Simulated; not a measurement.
# Cost against accuracy in the optics of BaPb2N2 (model structure), part 2 of 2

Settings are changed, step by step, from a base run on BaPb2N2 (model structure). The structure is a model built here, which may or may not match a known phase.

DFT, PBE, plane-wave PAW, default files, scalar-relativistic, independent-particle optical response without local fields.

So far. Step 4 (Settings drawn wide): The static polarisability stays at 8.00 Å, the least direct gap stays at 1.25 eV, the onset stays at 1.70 eV and the strongest peak stays at 3.94 eV, at 2.7 times the base run's time. Step 5 (Open boundary along the normal): The static polarisability stays at 8.00 Å, the least direct gap stays at 1.25 eV, the onset stays at 1.70 eV and the strongest peak stays at 3.94 eV, at 1.9 times the base run's time.

## (7) Coarser mesh, 6×6×1

The spectrum is a sum over the zone, so the mesh is the first thing to converge.

Contents of input.yaml:

```yaml
crystal:
  lattice:
    - [3.6902586668, 5.8e-09, 0.0]
    - [-1.8451293384, 3.1958577491, 0.0]
    - [0.0, 0.0, 21.1]
  atoms:
    - { symbol: Pb, position: [0.0, 0.0, 0.3555115901] }
    - { symbol: Pb, position: [0.3333333333, 0.6666666667, 0.6444884099] }
    - { symbol: Ba, position: [0.6666666667, 0.3333333333, 0.5] }
    - { symbol: "N", position: [0.0, 0.0, 0.5848064357] }
    - { symbol: "N", position: [0.3333333333, 0.6666666667, 0.4151935643] }
kpoints:
  mp_grid: { grid: [8, 8, 1] }
scf:
  occupations: { method: fixed }
hamiltonian:
  xc: pbe
  pseudopotentials: { kind: paw }
output:
  optics:
    e_range: [0, 15]
    de: 0.05
    sigma: 0.05
    nscf_kmesh: { grid: [6, 6, 1] }
    bands: { spectra_wanted_up_to: 15 }
```

The run is started by

```console
dft run input.yaml --threads 4 --pin off --max-ram 8192MiB --backend cpu --events-out ev --progress --plain --runs-dir out
```

Numbers of over 12 decimals in the logs are rounded to 6 here.

The log of the run:

```text
[...]
Crystal: 5 atoms, lattice volume = 248.844 Å³
Basis set: ecut = 420 eV, 4895 PW (Γ)
Bands: 29, of which v1, the nominal top of the filled ones, is band 24 counted from 1 (23 counted from 0)
[...]
k-points: 10 of 64
[...]
SCF 1 converged in 10 iterations: F = -30530.326845 eV  dr2 = 2.26e-12
[...]
SCF converged after 10 iterations
Free energy (F): -30530.326845 eV
[...]
Fermi energy:    1.776605 eV
[...]
(head of the table of spectra)
# eps_inf(xx yy zz) = 5.766146 5.766146 4.159061
# eps_inf_bands = all
# eps_inf_summed_bands(xx yy zz) = 5.698582 5.698582 4.091666
# eps_inf_completed(xx yy zz) = 5.766146 5.766146 4.159061
# k_sum = mesh_cells
# eps2_relative_error = 0.0034
# eps_inf_relative_error = 0.0039
# f_sum_n_eff(xx yy zz) = 31.954303 31.954303 31.962891 of n_electrons = 48.000000
# f_sum_n_eff_momentum_only(xx yy zz) = 25.343964 25.343964 25.415857
# n_bands = 87
# n_bands_set_by = photon_energy
# valid_up_to_ev = 19.938358
# evaluated_top_ev = 49.050000
# all_electron_strengths = true
# band_completion = completed
# lanczos_steps = 9
# wanted_up_to_ev = 15.000000
# change_inside_cells = 0.0018 (estimated)
```

Run time: 14 s. Hardware: 4 threads of Intel Xeon Platinum 8259CL at 2.50GHz (Skylake/Cascade Lake), shared host; peak memory 1.2 GiB.

Numbers from this step:

| Property | Result |
| --- | --- |
| static polarisability along x | 8.003 Å |
| bands summed | 87 |
| spectra valid up to | 19.94 eV |
| program's estimate of the k-sum error in Im epsilon | 0.34 % |
| electrons in the f-sum | 31.95 |

The absorbance of the free sheet has structure finer than the step of the table below, so its rows give means over 0.5 eV, whole bins alone (the curve runs from 0 to 15 eV). Peaks (eV: height): base run 3.15: 27.4, 3.95: 29.4, 4.50: 23.5, 6.05: 24.9, 9.30: 12.6, 14.30: 14.5; coarser mesh, 6×6×1 3.15: 27.4, 3.95: 29.4, 4.50: 23.5, 6.05: 24.7, 9.30: 12.6, 14.30: 14.5.

The runs together. Absorbance of the free sheet against photon energy; means over each step:

```tsv
photon energy (eV)	base run (%)	coarser mesh, 6×6×1 (%)
1.0	0	0
1.5	0.156	0.159
2.0	4.19	4.18
2.5	8.85	8.86
3.0	24.9	24.8
3.5	18.9	18.9
4.0	21.8	21.8
4.5	18.7	18.7
5.0	15.9	15.9
5.5	14.3	14.3
6.0	20.2	20.2
6.5	10.9	11.0
7.0	9.04	9.04
7.5	7.14	7.14
8.0	6.47	6.47
8.5	7.01	7.01
9.0	8.79	8.78
9.5	9.88	9.89
10.0	6.58	6.58
10.5	5.09	5.09
11.0	5.39	5.39
11.5	4.34	4.35
12.0	5.02	5.01
12.5	6.06	6.06
13.0	6.52	6.53
13.5	6.41	6.42
14.0	10.6	10.6
14.5	11.6	11.6
```

The static polarisability stays at 8.00 Å, the least direct gap stays at 1.25 eV, the onset stays at 1.70 eV and the strongest peak stays at 3.94 eV, in 50 % of the base run's time.

## (8) Functional LDA

Another local or semilocal functional on the same cell shows how much of the result is the choice of functional.

This step: DFT, LDA, plane-wave PAW, default files, scalar-relativistic, independent-particle optical response without local fields.

Changes to input.yaml since step 7:

```diff
@@ -16,3 +16,3 @@
 hamiltonian:
-  xc: pbe
+  xc: lda
   pseudopotentials: { kind: paw }
@@ -23,3 +23,3 @@
     sigma: 0.05
-    nscf_kmesh: { grid: [6, 6, 1] }
+    nscf_kmesh: { grid: [12, 12, 1] }
     bands: { spectra_wanted_up_to: 15 }
```

The log of the run:

```text
[...]
Crystal: 5 atoms, lattice volume = 248.844 Å³
Basis set: ecut = 420 eV, 4895 PW (Γ)
Bands: 29, of which v1, the nominal top of the filled ones, is band 24 counted from 1 (23 counted from 0)
[...]
k-points: 10 of 64
[...]
SCF 1 converged in 10 iterations: F = -29732.204216 eV  dr2 = 6.40e-12
[...]
SCF converged after 10 iterations
Free energy (F): -29732.204216 eV
[...]
Fermi energy:    1.450075 eV
[...]
(head of the table of spectra)
# eps_inf(xx yy zz) = 5.911448 5.911448 4.201371
# eps_inf_bands = all
# eps_inf_summed_bands(xx yy zz) = 5.843671 5.843671 4.133490
# eps_inf_completed(xx yy zz) = 5.911448 5.911448 4.201371
# k_sum = mesh_cells
# eps2_relative_error = 0.0010
# eps_inf_relative_error = 0.0038
# f_sum_n_eff(xx yy zz) = 31.871009 31.871009 31.875612 of n_electrons = 48.000000
# f_sum_n_eff_momentum_only(xx yy zz) = 25.371275 25.371275 25.424153
# n_bands = 86
# n_bands_set_by = photon_energy
# valid_up_to_ev = 20.154309
# evaluated_top_ev = 48.800000
# all_electron_strengths = true
# band_completion = completed
# lanczos_steps = 9
# wanted_up_to_ev = 15.000000
# change_inside_cells = 0.0009 (estimated)
```

Wall time 30 s (4 threads); peak memory 1.4 GiB.

Numbers from this step:

| Quantity | Value |
| --- | --- |
| static polarisability along x | 8.247 Å |
| onset (0.5 % absorbance, or the direct gap if higher) | 1.668 eV |
| strongest absorbance peak | 3.909 eV |
| peak absorbance | 30.89 % |
| least direct gap on the mesh | 1.213 eV |
| bands summed | 86 |
| spectra valid up to | 20.15 eV |
| program's estimate of the k-sum error in Im epsilon | 0.1 % |
| electrons in the f-sum | 31.87 |

The absorbance of the free sheet has structure finer than the step of the table below, so its rows give means over 0.5 eV, whole bins alone (the curve runs from 0 to 15 eV). Peaks (eV: height): base run 3.15: 27.4, 3.95: 29.4, 4.50: 23.5, 6.05: 24.9, 9.30: 12.6, 14.30: 14.5; functional LDA 3.25: 28.1, 3.90: 30.8, 4.45: 24.3, 5.10: 18.1, 5.95: 23.1, 9.35: 12.1, 14.25: 14.8.

The runs together. Table of absorbance of the free sheet by photon energy; means over each step:

```tsv
photon energy (eV)	base run (%)	functional LDA (%)
1.0	0	0
1.5	0.156	0.291
2.0	4.19	4.32
2.5	8.85	10.1
3.0	24.9	25.9
3.5	18.9	18.1
4.0	21.8	21.8
4.5	18.7	19.0
5.0	15.9	15.7
5.5	14.3	14.6
6.0	20.2	20.1
6.5	10.9	10.7
7.0	9.04	8.54
7.5	7.14	6.99
8.0	6.47	6.38
8.5	7.01	6.96
9.0	8.79	8.79
9.5	9.88	9.70
10.0	6.58	6.73
10.5	5.09	4.95
11.0	5.39	5.25
11.5	4.34	4.49
12.0	5.02	5.24
12.5	6.06	6.58
13.0	6.52	6.60
13.5	6.41	8.06
14.0	10.6	11.2
14.5	11.6	9.46
```

The static polarisability goes from 8.00 to 8.25 Å, the least direct gap goes from 1.25 to 1.21 eV, the onset goes from 1.70 to 1.67 eV and the strongest peak goes from 3.94 to 3.91 eV, at about the same cost.

## (9) Cost and result

Missteps, static runs and runs along another axis are left out of this table.

Times are for 4 threads of Intel Xeon Platinum 8259CL at 2.50GHz (Skylake/Cascade Lake), shared host. The series side by side:

```tsv
no.	run	static polarisability along x (Å)	least direct gap on the mesh (eV)	onset (0.5 % absorbance, or the direct gap if higher) (eV)	strongest absorbance peak (eV)	time	memory (GiB)
1	spectrum	8.001	1.246	1.703	3.942	28 s	1.4
2	settings drawn wide	8.001	1.246	1.703	3.942	76 s	1.8
3	open boundary along the normal	8.001	1.246	1.703	3.942	53 s	1.7
4	coarser mesh, 6×6×1	8.003	1.246	1.703	3.942	14 s	1.2
5	functional LDA	8.247	1.213	1.668	3.909	30 s	1.4
```

## (10) Results

| Item | Value |
| --- | --- |
| static polarisability along x | 8.00 Å |
| onset (0.5 % absorbance, or the direct gap if higher) | 1.70 eV |
| strongest absorbance peak | 3.94 eV |
| peak absorbance | 29.4 % |

In words: The static polarisability, missteps apart, moves most in “functional LDA” (+3 %). It changes by under 1 % in “coarser mesh, 6×6×1”, “open boundary along the normal” and “settings drawn wide”. The absorbance passes 0.5 % only at 1.70 eV, 0.46 eV above the least direct gap: the lowest transitions are weak or forbidden for this polarisation, or few states take part. Across the runs of step 9 the static polarisability along x runs from 8.00 Å (open boundary along the normal) to 8.25 Å (functional LDA), while the wall time spans a factor of 5.3. Excitons and phonon-assisted transitions are missing, and so are local fields; PBE gaps are as a rule too small, which pulls the onset down and the polarisability up, while the missing spin-orbit coupling works the other way with such heavy atoms. In the base run ε includes the program's bounded estimate of what the bands above those summed add. Spin-orbit coupling is left out although heavy atoms are present. In the base run the cell is 21.1 Å high, and the in-plane polarisability is (ε − 1) times that height over 4π; a run in another cell uses its own height.

[Logs are printed without paths, hosts, clocks, repeated set-up lines and the standing remarks that a program may print on its own settings, such as how far it seeks lower states.]

[Hosts, paths, dates, database ids (printed as entryN), source tags and the programs' standing remarks are cut or masked in the printed files.]
